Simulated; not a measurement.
# CdS (Greenockite): band gap by G0W0 on HSE06

Aim: the quasiparticle gap of CdS (Greenockite), starting from HSE06.

Calculated with an electronic-structure code; HSE06, then G0W0 on it, plane waves, PAW.

**What was measured.**

- Gap 2.44 eV: direct optical gap from Tauc plot of (alpha h nu)^2; UV-Vis diffuse reflectance, Tauc plot; powder (hydrothermally grown snowflake-like CdS powder, without cocatalyst) (“Electric double layer-mediated polarization field for optimizing photogenerated carrier dynamics and thermodynamics”, 2023, pmc:10275871).

- Gap 2.5809 ± 0.0002 eV: A gap, Gamma7c-Gamma9v, natural isotopic composition; exciton reflectance; bulk crystal (natural CdS) (quoted in “Isotope dependence of band-gap energy”, 2008, arxiv:0807.2152).

- Gap 2.5963 ± 0.0002 eV: B gap, Gamma7c-Gamma7v, natural isotopic composition; exciton reflectance; bulk crystal (natural CdS) (quoted in “Isotope dependence of band-gap energy”, 2008, arxiv:0807.2152).

Most raw output is cut from this account.

In doubt: masses and optical values from hybrid runs of this build are listed as unsure (step 3), which bears on the screening that GW takes from such a start.

**1. The starting structure**

The structure is hexagonal, space group P6_3mc (No. 186). The conventional cell has a = 4.137 Å, b = 4.137 Å, c = 6.714 Å, α = 90.00°, β = 90.00°, γ = 120.00°. Nearest to Cd lie 4 S at 2.52 to 2.53 Å. Nearest to S lie 4 Cd at 2.52 to 2.53 Å. Farther neighbours and most contacts between anions are not listed.

The cell and positions come from the Crystallography Open Database and are kept as given unless a step says otherwise. The default PAW set here is soft_2. Its files were made with PBE.

**2. HSE06 levels on the mesh and at the corners of the zone**

The screened hybrid is the usual rung above semilocal functionals: a quarter of exact exchange, cut off beyond a few ångström.

This step: DFT, HSE06, plane waves, PAW.

input.yaml reads:

```yaml
crystal:
  lattice:
    - [4.137, 0.0, 0.0]
    - [-2.0685, 3.5827470955, 0.0]
    - [0.0, 0.0, 6.7144]
  atoms:
    - { symbol: Cd, position: [0.6666666667, 0.3333333333, 0.0] }
    - { symbol: Cd, position: [0.3333333333, 0.6666666667, 0.5] }
    - { symbol: S, position: [0.6666666667, 0.3333333333, 0.375] }
    - { symbol: S, position: [0.3333333333, 0.6666666667, 0.875] }
kpoints:
  mp_grid: { grid: [6, 6, 2] }
  band_path:
    path:
      - [0.0, 0.0, 0.0]
      - [0.5, 0.0, 0.0]
      - [0.33333333, 0.33333333, 0.0]
      - [0.0, 0.0, 0.5]
      - [0.5, 0.0, 0.5]
      - [0.33333333, 0.33333333, 0.5]
    npoints: 1
hamiltonian:
  xc: hse06
scf:
  occupations: { method: fixed }
  n_extra_bands: 5
output:
  eigenvalues: true
```

Started as:

```bash
$ dft run input.yaml --threads 3 --pin off --max-ram 92160MiB --backend cuda --events-out ev --progress --plain --runs-dir out --devices 1 --max-vram 13GiB
```

Elapsed: 20 s, on 1 × NVIDIA H100 80GB HBM3 (shared by 6 runs) with 3 threads of AMD EPYC 7R13 (Zen 3), shared host; peak memory 1.3 GiB.

Numbers from this step:

| Item | Value |
| --- | --- |
| gap | 2.245 eV |
| valence top at | Γ |
| conduction bottom at | Γ |
| least direct gap | 2.245 eV |
| exact-exchange fraction | 0.25 |

The gap is direct, at Γ.

**3. The quasiparticle correction**

Now the one-shot GW correction: screening in the RPA, then the self-energy of the levels asked for.

This step: G0W0 on HSE06, plane waves, PAW.

input.yaml, the sections that differ from step 2:

```yaml
kpoints:
  mp_grid: { grid: [6, 6, 2] }
scf:
  occupations: { method: fixed }
gw:
  n_empty_bands: 297
  ecut_chi: 120
  qp_bands: [v2, c2]
  qp_kpoints: band_edges
  screening: { model: contour_deformation }
# crystal, hamiltonian: as in step 2
# output: removed
```

Run time: 56 s. Hardware: 1 × NVIDIA H100 80GB HBM3 (shared by 6 runs) with 3 threads; peak memory 1.8 GiB; 65 s of CPU time.

Numbers from this step:

* bands summed: 323
* RPA ε∞ on this mesh (eigenvalues): 4.568, 4.568, 4.663
* plane waves in the screening matrix: 311
* q-points in the mesh: 72
* G0W0 gap on the mesh: 2.566 eV
* k of the valence top: 0, 0, 0
* k of the conduction bottom: 0, 0, 0
* starting gap on the mesh: 2.245 eV
* Z at the valence top: 0.7879
* Z at the conduction bottom: 0.8247
* least direct G0W0 gap on the computed points: 2.566 eV

The gap on the mesh goes from 2.24 eV to 2.57 eV, a correction of +0.32 eV. Between the two edge states, bare exchange in place of the xc potential would open the gap by 5.77 eV, and correlation takes back 5.45 eV.

Limits: finite bands, cutoff and mesh; no spin-orbit coupling; coarse k mesh. v1 is the top filled band, c1 the lowest empty one. Levels before and after the correction, in eV, zero at the valence-band top of each column:

|  | conduction bottom | valence top |
| --- | --- | --- |
| HSE06 | 2.24 | 0.00 |
| G0W0 | 2.57 | 0.00 |

|  | level | occupation | energy (eV) |
| --- | --- | --- | --- |
| HSE06 | Γ v2-v1 | 2 | 0.000 |
| HSE06 | Γ c1 | 0 | 2.245 |
| HSE06 | Γ c2 | 0 | 3.891 |
| G0W0 | Γ v2-v1 | 2 | 0.000 |
| G0W0 | Γ c1 | 0 | 2.566 |
| G0W0 | Γ c2 | 0 | 4.319 |

The parts of the quasiparticle energy at the two band edges (eV; QP = start + Σx + Σc − Vxc):

| run | edge | start | Σx | Σc | Vxc | Z | QP |
| --- | --- | --- | --- | --- | --- | --- | --- |
| G0W0 | valence top | 6.22 | -20.61 | 1.92 | -18.43 | 0.79 | 5.96 |
| G0W0 | conduction bottom | 8.47 | -8.16 | -3.53 | -11.75 | 0.82 | 8.52 |

For a hybrid start, Vxc holds its share of exact exchange.

**4. Summary of results**

```yaml
hse06_gap: 2.24 eV, direct
g0w0_gap_on_the_mesh: 2.57 eV, from k = Γ to k = Γ
gw_settings: 6×6×2 mesh, 297 empty bands, screening to 120 eV
known_limits: not at the basis limit; no spin-orbit coupling; coarse k mesh
```

In words: The correction moves the gap on the mesh from 2.24 eV to 2.57 eV (+0.32 eV): the valence edge shifts by −0.26 eV and the conduction edge by +0.06 eV on the run's own scale. Z is 0.79 and 0.82 at the edges, as usual for well-defined quasiparticles. The GW step took 56 s, about 2.8 times the 20 s of the HSE06 step. Bands and cutoff are finite, so the gap is not at the basis limit. The miss can reach some tenths of an eV and take either sign; the mesh is an error of its own. Against experiment, by G0W0@HSE06: the direct gap of 2.57 eV lies +0.13 eV from the measured 2.44 eV (direct, 2023); the direct gap of 2.57 eV lies −0.02 eV from the measured 2.5809 ± 0.0002 eV (exciton, quoted 2008); the direct gap of 2.57 eV lies −0.03 eV from the measured 2.5963 ± 0.0002 eV (exciton, quoted 2008). An exciton line or allowed optical edge lies below the quasiparticle gap by the binding energy; a forbidden edge can push the onset above it. The calculation has static nuclei and no excitons; a measured gap holds zero-point and thermal motion, which mostly lowers it. The 6×6×2 mesh is coarse for this cell (its supercell is 13 Å along the shortest edge). The RPA ε∞ on it, from the HSE06 start, is 4.57 and 4.66; such meshes misread the long-range screening, most where the gap is narrow. The many-body steps are scalar-relativistic: spin-orbit coupling is not in them.

[Paths, hosts, dates, memory and timing lines, banners, echoed tables and standing remarks are left out of the program output.]

[Logs are printed without paths, hosts, clocks, repeated set-up lines and the standing remarks that a program may print on its own settings, such as how far it seeks lower states.]

[Runs of the session that timed out or met a known fault of the program may be left out.]

[Cells called generated may have been cut or substituted from an entry of the Crystallography Open Database or the Materials Project.]

[Hosts, paths, dates, database ids (printed as entryN), source tags and the programs' standing remarks are cut or masked in the printed files.]
